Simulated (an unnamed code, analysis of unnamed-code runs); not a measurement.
# The vacancy V_Li in LiTaF6 (R-3) at charge 0

One charge state (0) of a vacancy in LiTaF6 (R-3), run in a cell of 64 host atoms with 1 Li taken out.

Main program and level: unnamed code; plane-wave PAW DFT, PBEsol; relaxation and single points of a defect supercell.

Most raw output is cut from this account.

## (1) Starting point

The cell holds 63 atoms: 7 Li, 8 Ta and 48 F. Its edges and angles: a = 11.134 Å, b = 11.134 Å, c = 11.134 Å, α = 60.0°, β = 60.0°, γ = 60.0°. It derives from LiTaF6 (space group R-3). Nearest the centre at fractional (0.250, 0.750, 0.750): F28 at 2.03 Å, F30 at 2.03 Å, F29 at 2.03 Å, F26 at 2.03 Å, F31 at 2.03 Å, F27 at 2.03 Å, Ta2 at 3.94 Å, Ta49 at 3.94 Å.

Screening for the image-charge correction: ε∞ = 2.05, ε0 = 6.02, from a response run on this crystal (DFPT, PBEsol) at that run's own cell.

The cell's shortest repeat is 11.1 Å.

Spin is on, and the cell's moment is fixed at 1 μB.

## (2) Geometry, PBEsol

Each atom starts 0.05 Å or so off its site in a random direction: a symmetric start keeps its symmetry, and would miss off-centre moves and Jahn–Teller distortions. Forces are taken at the zone centre alone. The electron count is odd, so at least one spin is unpaired; this run locks the moment at 1 μB.

q0_M1.relax_smeared/input.yaml reads:

```yaml
crystal:
  lattice:
    - [5.56337654, 3.21201698, 9.09339948]
    - [-5.56337654, 3.21201698, 9.09339948]
    - [0.0, -6.42403385, 9.09339952]
  atoms:
    - { symbol: Li, position: [0.25, 0.25, 0.25] }
    - { symbol: Ta, position: [0.0, 0.0, 0.0] }
    - { symbol: F, position: [0.37582076, 0.12111146, 0.38199118] }
    - { symbol: F, position: [0.12111146, 0.38199118, 0.37582076] }
    - { symbol: F, position: [0.38199118, 0.37582076, 0.12111146] }
    - { symbol: F, position: [0.12417924, 0.37888854, 0.11800882] }
    - { symbol: F, position: [0.37888854, 0.11800882, 0.12417924] }
    - { symbol: F, position: [0.11800882, 0.12417924, 0.37888854] }
    - { symbol: Li, position: [0.25, 0.25, 0.75] }
    - { symbol: Ta, position: [0.0, 0.0, 0.5] }
    - { symbol: F, position: [0.37582076, 0.12111146, 0.88199118] }
    - { symbol: F, position: [0.12111146, 0.38199118, 0.87582076] }
    - { symbol: F, position: [0.38199118, 0.37582076, 0.62111146] }
    - { symbol: F, position: [0.12417924, 0.37888854, 0.61800882] }
    - { symbol: F, position: [0.37888854, 0.11800882, 0.62417924] }
    - { symbol: F, position: [0.11800882, 0.12417924, 0.87888854] }
    - { symbol: Li, position: [0.25, 0.75, 0.25] }
    - { symbol: Ta, position: [0.0, 0.5, 0.0] }
    - { symbol: F, position: [0.37582076, 0.62111146, 0.38199118] }
    - { symbol: F, position: [0.12111146, 0.88199118, 0.37582076] }
    - { symbol: F, position: [0.38199118, 0.87582076, 0.12111146] }
    - { symbol: F, position: [0.12417924, 0.87888854, 0.11800882] }
    - { symbol: F, position: [0.37888854, 0.61800882, 0.12417924] }
    - { symbol: F, position: [0.11800882, 0.62417924, 0.37888854] }
    - { symbol: Ta, position: [0.0, 0.5, 0.5] }
    - { symbol: F, position: [0.37582076, 0.62111146, 0.88199118] }
    - { symbol: F, position: [0.12111146, 0.88199118, 0.87582076] }
    - { symbol: F, position: [0.38199118, 0.87582076, 0.62111146] }
    - { symbol: F, position: [0.12417924, 0.87888854, 0.61800882] }
    - { symbol: F, position: [0.37888854, 0.61800882, 0.62417924] }
    - { symbol: F, position: [0.11800882, 0.62417924, 0.87888854] }
    - { symbol: Li, position: [0.75, 0.25, 0.25] }
    - { symbol: Ta, position: [0.5, 0.0, 0.0] }
    - { symbol: F, position: [0.87582076, 0.12111146, 0.38199118] }
    - { symbol: F, position: [0.62111146, 0.38199118, 0.37582076] }
    - { symbol: F, position: [0.88199118, 0.37582076, 0.12111146] }
    - { symbol: F, position: [0.62417924, 0.37888854, 0.11800882] }
    - { symbol: F, position: [0.87888854, 0.11800882, 0.12417924] }
    - { symbol: F, position: [0.61800882, 0.12417924, 0.37888854] }
    - { symbol: Li, position: [0.75, 0.25, 0.75] }
    - { symbol: Ta, position: [0.5, 0.0, 0.5] }
    - { symbol: F, position: [0.87582076, 0.12111146, 0.88199118] }
    - { symbol: F, position: [0.62111146, 0.38199118, 0.87582076] }
    - { symbol: F, position: [0.88199118, 0.37582076, 0.62111146] }
    - { symbol: F, position: [0.62417924, 0.37888854, 0.61800882] }
    - { symbol: F, position: [0.87888854, 0.11800882, 0.62417924] }
    - { symbol: F, position: [0.61800882, 0.12417924, 0.87888854] }
    - { symbol: Li, position: [0.75, 0.75, 0.25] }
    - { symbol: Ta, position: [0.5, 0.5, 0.0] }
    - { symbol: F, position: [0.87582076, 0.62111146, 0.38199118] }
    - { symbol: F, position: [0.62111146, 0.88199118, 0.37582076] }
    - { symbol: F, position: [0.88199118, 0.87582076, 0.12111146] }
    - { symbol: F, position: [0.62417924, 0.87888854, 0.11800882] }
    - { symbol: F, position: [0.87888854, 0.61800882, 0.12417924] }
    - { symbol: F, position: [0.61800882, 0.62417924, 0.37888854] }
    - { symbol: Li, position: [0.75, 0.75, 0.75] }
    - { symbol: Ta, position: [0.5, 0.5, 0.5] }
    - { symbol: F, position: [0.87582076, 0.62111146, 0.88199118] }
    - { symbol: F, position: [0.62111146, 0.88199118, 0.87582076] }
    - { symbol: F, position: [0.88199118, 0.87582076, 0.62111146] }
    - { symbol: F, position: [0.62417924, 0.87888854, 0.61800882] }
    - { symbol: F, position: [0.87888854, 0.61800882, 0.62417924] }
    - { symbol: F, position: [0.61800882, 0.62417924, 0.87888854] }
  host:
    repeats: [2, 2, 2]
    atoms:
      - { symbol: Li, position: [0.5, 0.5, 0.5] }
      - { symbol: Ta, position: [0.0, 0.0, 0.0] }
      # ... 6 more atoms of the perfect host
basis:
  ecutwfc: 420
  xc_grid: 2
hamiltonian:
  xc: pbesol
kpoints:
  mp_grid: { grid: [1, 1, 1] }
magnetization:
  spin_polarized: true
  initial_magnetization: 1
  spin_locking: { lock_magnetization: hard }
scf:
  occupations: { method: fermi_dirac, width: 0.01 }
  max_iter: 80
output:
  forces: true
  charged_corrections:
    epsilon: 2.05
    static_epsilon: 6.02
    defect_position: [0.25, 0.75, 0.75]
relax:
  f_tol: 0.01
  max_steps: 80
  random_displacement: { amplitude: 0.05, seed: 9352 }
checkpoint:
  write: "../q0_M1.relax_smeared.run"
  compress: false
  write_wavefunctions: true
  write_every: 100000
```

The run is started by

```sh
dft run input.yaml --threads 4 --pin off --max-ram 7536MiB --backend cpu --events-out ev --progress --plain --runs-dir out
```

It took 1.7 min on 4 threads of Arm Neoverse V1, shared host; peak memory 2 GiB.

The steps of the relaxation:

```
step  energy less that of the first step (eV)  largest force component (eV/Å)
   1                                   0.0000                          2.8292
   2                                  -0.8737                          0.9427
   3                                  -1.0431                          0.0918
   4                                  -1.0501                          0.0168
   5                                  -1.0504                          0.0069
```

The atoms that moved most (Å, from the sites as typed, ahead of the random displacement, the mean shift of all atoms taken out):

```
atom      dx      dy      dz  length
 F28   0.028   0.036   0.015   0.048
 F31  -0.027  -0.036  -0.015   0.047
 F30   0.026  -0.007  -0.038   0.046
 F13   0.026   0.014  -0.033   0.045
 F54  -0.007  -0.037  -0.023   0.044
 F51   0.007   0.037   0.022   0.044
 F27  -0.024   0.005   0.036   0.043
 F16  -0.023  -0.015   0.032   0.042
```

The largest force component ends at 0.0069 eV/Å, within the tolerance of 0.01 eV/Å. The energy fell by 1.05 eV, counted from the randomly displaced start.

Neighbours of the ideal centre at the end:

```
atom  distance (Å)
 F26         2.063
 F31         2.064
 F27         2.065
 F29         2.067
 F30         2.068
 F28         2.071
Ta49         3.929
Ta18         3.929
 Ta2         3.930
Ta57         3.933
Ta10         3.933
Ta41         3.936
```

## (3) Single point on the relaxed structure

This run also reports how far each state near the gap is spread, and the spin density at the nuclei.

q0_M1.point/input.yaml reads:

```yaml
crystal:
  checkpoint: "../q0_M1.relax_smeared.run"
  host: checkpoint
basis:
  ecutwfc: 420
  xc_grid: 2
hamiltonian:
  xc: pbesol
kpoints:
  mp_grid: { grid: [1, 1, 1] }
magnetization:
  spin_polarized: true
  initial_magnetization: 1
  spin_locking: { lock_magnetization: hard }
scf:
  occupations: { method: fermi_dirac, width: 0.01 }
  max_iter: 80
output:
  forces: true
  eigenvalues: true
  charged_corrections:
    epsilon: 2.05
    static_epsilon: 6.02
    defect_position: [0.25, 0.75, 0.75]
  eigenstates: { localisation: true }
  populations: true
  efg: {}
  band_densities: [{ bands: [v1, v1] }, { bands: [c1, c1] }]
  write_density: true
  write_potential: true
  volumetric_format: npy
  elf: true
checkpoint:
  read: "../q0_M1.relax_smeared.run"
  write: "../q0_M1.point.run"
  compress: false
  write_wavefunctions: false
  write_every: 100000
```

Wall time 23 s (4 threads); peak memory 1.9 GiB; 88 s of CPU time.

States next to the filling edge at the first k-point, on the run's own zero (eigenstates.tsv). The participation number counts the atoms that a state is spread over, of 63; bands count from 0.

| spin | band | energy (eV) | occupation | participation | largest share on | share |
| --- | --- | --- | --- | --- | --- | --- |
| down | 225 | -1.125 | 1.00 | 17.5 | F21 | 0.06 |
| down | 226 | -1.125 | 1.00 | 19.9 | F11 | 0.06 |
| down | 227 | -1.124 | 1.00 | 19.0 | F50 | 0.07 |
| down | 228 | -1.020 | 0.68 | 28.7 | F28 | 0.06 |
| down | 229 | -1.020 | 0.66 | 20.4 | F26 | 0.07 |
| down | 230 | -1.020 | 0.66 | 25.3 | F28 | 0.07 |
| down | 231 | 5.238 | 0.00 | 9.7 | Ta10 | 0.17 |
| down | 232 | 5.239 | 0.00 | 9.8 | Ta2 | 0.17 |
| down | 233 | 5.239 | 0.00 | 9.7 | Ta41 | 0.17 |
| down | 234 | 5.265 | 0.00 | 14.7 | Ta49 | 0.10 |
| down | 235 | 5.333 | 0.00 | 7.7 | Ta25 | 0.24 |
| up | 225 | -1.135 | 1.00 | 17.1 | F21 | 0.07 |
| up | 226 | -1.134 | 1.00 | 19.1 | F11 | 0.07 |
| up | 227 | -1.134 | 1.00 | 18.6 | F50 | 0.07 |
| up | 228 | -1.107 | 1.00 | 16.3 | F26 | 0.07 |
| up | 229 | -1.106 | 1.00 | 16.3 | F28 | 0.07 |
| up | 230 | -1.106 | 1.00 | 16.3 | F28 | 0.07 |
| up | 231 | 5.239 | 0.00 | 9.8 | Ta10 | 0.17 |
| up | 232 | 5.239 | 0.00 | 9.9 | Ta2 | 0.17 |
| up | 233 | 5.240 | 0.00 | 9.7 | Ta41 | 0.17 |
| up | 234 | 5.266 | 0.00 | 14.6 | Ta49 | 0.11 |
| up | 235 | 5.330 | 0.00 | 8.3 | Ta25 | 0.23 |

Löwdin populations of the atoms near the centre, and their excess over far atoms of the same element, which can also hold differences between inequivalent host sites (the log counts sites from 0):

```csv
atom,distance from the centre (Å),electrons,excess
F26,2.06,7.339,-0.097
F31,2.06,7.339,-0.097
F27,2.06,7.339,-0.097
F29,2.07,7.339,-0.097
F30,2.07,7.339,-0.097
F28,2.07,7.339,-0.097
Ta49,3.93,10.922,0.001
Ta18,3.93,10.922,0.001
```

The largest moments in the atoms' spheres: F26 0.05, F29 0.05, F27 0.05, F30 0.05, F28 0.05, F31 0.05 μB.

Contact couplings A = (2/3) μ0 ge μB gN μN ρs / (2S h), for each element's most abundant magnetic isotope:

| atom | isotope | distance from the centre (Å) | contact spin density (e/Å³) | A (MHz) |
| --- | --- | --- | --- | --- |
| Ta10 | 181Ta | 3.93 | -0.170 | -13.6 |
| Ta49 | 181Ta | 3.93 | -0.170 | -13.6 |
| Ta57 | 181Ta | 3.93 | -0.169 | -13.6 |
| Ta2 | 181Ta | 3.93 | -0.169 | -13.6 |
| Ta18 | 181Ta | 3.93 | -0.169 | -13.5 |
| Ta41 | 181Ta | 3.94 | -0.169 | -13.5 |
| F34 | 19F | 5.86 | 0.00612 | 3.8 |
| F37 | 19F | 5.86 | 0.00612 | 3.8 |
| F35 | 19F | 5.86 | 0.00610 | 3.8 |
| F36 | 19F | 5.86 | 0.00609 | 3.8 |

Spin density in the ac plane at fractional y = 0.750, through the centre, with atoms of Li within 0.45 Å of it.

Ten even steps from '0' (-2.60 × 1e-4 e/Å³) to '9' (3.81 × 1e-4 e/Å³), each cell a mean:
```
3334653233333333334444333333333
4333564223432333333343333333334
7742143224655234444333333434234
6985223223775334564433333465433
4564233333354333455333333344333
3322233333322223333223333322333
3323333333323333333333333333343
3335653333334775334554333333565
4335584223304697433554333334455
4333644224542356433424333342334
3333333224664233333333333334333
3333333333454333333333333444433
3334443333333333333444333444444
4333454333433333433354333444444
4332433224554334553433333343444
4444233323553334565323333334344
3333333333333333333333333333344
4333333333333333333333333333333
3333333333333334433333333333333
3333443333334343444333333333444
4343454223332444443343333313365
4333444324443334444334333444345
3333333334543334444444333454333
3334433333444333444444333344333
```
Columns run along a (11.1 Å), rows up along c (11.1 Å). Atoms in or near the plane, at fractional coordinates: Li at (0.25, 0.25), Li at (0.75, 0.25), Li at (0.75, 0.75).

ELF of down spins in the ac plane at fractional y = 0.750, through the centre, with atoms of Li within 0.45 Å of it. It is the smooth field of the valence electrons, not physical close to the nuclei.

Ten even steps from '_' (0.01 × 1e-1) to '@' (9.82 × 1e-1), each cell a mean:
```
________....__________________________....____________________
________....____________________________....__________________
..::..______________....______......______________....________
..::::..____________::::..______::::::____________..::..______
__......__________________________......__..==--____..________
__________________________________________..@@@@##____________
____________________________________________--%%%%::__________
________....____________..::::________......____..______::::..
________..::______________::::::______..::..____________..::::
____________________..______....__________________....______..
____________________....__________________________..::..______
______________________..____________________________....______
________....__________________________....____________________
________....____________________________....__________________
....________________....______......______________....________
..::::..____________::::..______::::::____________..::..______
____....____--==::__....__________......__..==--____....______
____________++@@@@--______________________..@@@@##____________
______________**@@**________________________--%%%%::__________
________....____....____..::..________..::..____..____..::::..
..______..::..____________..::..______..::..____________..::::
____________________..________..__________________....______..
____________________....__________________________......______
______________________..____________________________....______
```
Columns run along a (11.1 Å), rows up along c (11.1 Å). Atoms in or near the plane, at fractional coordinates: Li at (0.25, 0.25), Li at (0.75, 0.25), Li at (0.75, 0.75).

ELF in the ac plane at fractional y = 0.750, through the centre, with atoms of Li within 0.45 Å of it. It is the smooth field of the valence electrons, not physical close to the nuclei.

Values in units of 1e-1, 13 rows by 16 columns, each cell a mean:
```
0.2 0.3 1.3 0.3 0.1 0.2 0.2 0.1 0.2 0.4 1.6 0.4 0.1 0.2 0.2 0.1
2.1 1.2 0.3 0.3 0.3 1.6 0.6 0.3 1.7 1.1 0.5 0.4 0.4 1.6 0.5 0.4
0.7 1.4 0.3 0.0 0.1 0.8 0.5 0.1 0.6 1.3 0.3 4.0 2.8 0.9 0.5 0.1
0.0 0.2 0.4 0.1 0.0 0.1 0.6 0.4 0.1 0.2 0.5 3.1 7.4 0.7 0.6 0.4
0.5 0.4 1.8 0.6 0.1 0.2 1.1 2.5 0.7 0.4 1.8 0.8 0.2 0.3 1.1 2.1
0.3 0.1 0.3 0.2 0.2 1.2 0.4 0.4 0.4 0.1 0.3 0.3 0.3 1.6 0.6 0.4
0.0 0.4 0.9 0.2 0.0 0.4 0.5 0.1 0.0 0.3 0.9 0.1 0.1 0.5 0.6 0.1
0.8 0.3 1.2 0.6 0.2 0.7 0.2 0.2 0.9 0.3 1.0 0.6 0.3 0.8 0.2 0.2
1.6 1.9 0.3 0.8 0.5 1.8 0.9 0.2 1.6 2.0 0.3 0.8 0.5 2.0 1.0 0.2
0.1 0.3 0.2 6.0 7.1 0.5 0.3 0.1 0.1 0.3 0.2 6.0 7.1 0.5 0.3 0.1
0.2 0.5 1.5 0.8 3.0 0.4 1.3 1.4 0.2 0.5 1.6 0.8 3.0 0.4 1.4 1.5
0.6 0.2 1.1 0.6 0.3 1.0 0.4 1.3 0.6 0.2 1.2 0.6 0.3 0.9 0.4 1.4
0.1 0.2 0.3 0.1 0.1 1.2 0.8 0.1 0.1 0.2 0.3 0.1 0.1 1.1 0.7 0.1
```
Columns run along a (11.1 Å), rows up along c (11.1 Å). Atoms in or near the plane, at fractional coordinates: Li at (0.25, 0.25), Li at (0.75, 0.25), Li at (0.75, 0.75).

## (4) A variation

The same structure is run with another model, to see what that does to the forces and levels; the change is named below.

q0_M1.try0/input.yaml reads:

```yaml
crystal:
  lattice:
    - [5.56337654, 3.21201698, 9.09339948]
    - [-5.56337654, 3.21201698, 9.09339948]
    - [0.0, -6.42403385, 9.09339952]
  atoms:
    - { symbol: Li, position: [0.25007586, 0.25034404, 0.2497023] }
    - { symbol: Ta, position: [0.00050139, 0.0002136, -0.00082591] }
[... 7 atom lines left out ...]
    - { symbol: Ta, position: [0.00055739, 0.00015594, 0.49967272] }
[... 7 atom lines left out ...]
    - { symbol: Ta, position: [-2.531e-05, 0.50074167, -0.00042437] }
[... 7 atom lines left out ...]
    - { symbol: F, position: [0.37742146, 0.61830306, 0.88466039] }
    - { symbol: F, position: [0.1207189, 0.88599375, 0.8762546] }
    - { symbol: F, position: [0.38701096, 0.87602573, 0.61756772] }
    - { symbol: F, position: [0.12282885, 0.88226884, 0.6145763] }
    - { symbol: F, position: [0.37961722, 0.61422195, 0.62315977] }
    - { symbol: F, position: [0.11330126, 0.62451417, 0.8816924] }
[... 9 atom lines left out ...]
    - { symbol: Ta, position: [0.50028119, -0.00013952, 0.49969874] }
[... 7 atom lines left out ...]
    - { symbol: Ta, position: [0.4996674, 0.50050823, -0.00041241] }
[... 7 atom lines left out ...]
    - { symbol: Ta, position: [0.49985262, 0.50015562, 0.50009111] }
[... 5 atom lines left out ...]
    - { symbol: F, position: [0.62000749, 0.62294316, 0.87920213] }
  host:
    repeats: [2, 2, 2]
    atoms:
      - { symbol: Li, position: [0.5, 0.5, 0.5] }
      - { symbol: Ta, position: [0.0, 0.0, 0.0] }
      # ... 6 more atoms of the perfect host
basis:
  ecutwfc: 420
  xc_grid: 2
hamiltonian:
  xc: r2scan
kpoints:
  mp_grid: { grid: [1, 1, 1] }
magnetization:
  spin_polarized: true
  initial_magnetization: 1
  spin_locking: { lock_magnetization: hard }
scf:
  occupations: { method: fermi_dirac, width: 0.01 }
  max_iter: 80
output:
  forces: true
  eigenvalues: true
  charged_corrections:
    epsilon: 2.05
    static_epsilon: 6.02
    defect_position: [0.25, 0.75, 0.75]
```

The job ended after 59 s (4 threads; peak memory 2.2 GiB; 3.8 min of CPU time).

The change under test: hamiltonian.xc = "r2scan" (was "pbesol"). Keys that steer the run, such as step limits, occupations and the start, can differ too, as the input shows.

With another functional, other potentials or another cell content the total energies don't compare. The largest force component is 0.014 eV/Å, against 0.007 at the end of the first run.

From the caveats of place-levels on the PBEsol run of this state at the zone centre alone, each cut to its opening words:

- charge 0 (1 μB): its only k-point is the zone centre, where a defect's energies can be off by tenths of an eV or more
- charge 0 (1 μB): its alignment with the host at atomic sites is doubtful: the mean over the far sites moves by +0.0606 eV from their farther parts to their nearer, more than [...]
- charge 0 (1 μB): flagged: stability check not made

## (5) Results

| Property | Result |
| --- | --- |
| charge | 0 |
| total moment | 1.00 μB, locked in the input |
| energy gained in the first finished relaxation of this state as set up | 1.05 eV, from the randomly displaced start |
| largest displacement from the ideal sites | 0.05 Å |
| atoms nearest to the centre | F 2.06, F 2.06, F 2.06, F 2.07, F 2.07, F 2.07 Å |
| states at the filling edge | filled in part |
| largest moment in an atom's sphere | 0.05 μB on F26; 5 others come within a tenth of that |

**Reading.** At charge 0 the cell relaxes by 1.05 eV from its start (a figure that depends in part on that start) in its first finished relaxation; after the last one (PBEsol) atoms stand up to 0.05 Å from the ideal sites. place-levels (PBEsol) holds charge 0 at 1 μB, and puts (0/−1) at 0.46 eV above the valence top, with a gap of 6.35 eV. The energy fell by 1.050 eV from the randomly displaced start; against the sites as typed, F28 ends farthest off, by 0.05 Å, once the mean shift is taken out. Under PBEsol at the zone centre alone, some levels at the filling edge are filled in part, under a smearing of 0.01 eV. Limits: sampling at the zone centre alone can move energies of charged and open-shell states by tenths of an eV or more in cells of this size; PBEsol makes the gap too small and tends to spread out bound carriers; spin–orbit coupling, which can matter with heavy atoms, is left out.

[Logs are printed without paths, hosts, clocks, repeated set-up lines and the standing remarks that a program may print on its own settings, such as how far it seeks lower states.]

[Hosts, paths, dates, database ids (printed as entryN), source tags and the programs' standing remarks are cut or masked in the printed files.]

[A defect's name tells the site on which it was built; relaxed atoms can leave that site.]

[For some hosts the program warned that the k-mesh of the response run may be too coarse for force constants and the static dielectric constant; such warnings are not shown here.]
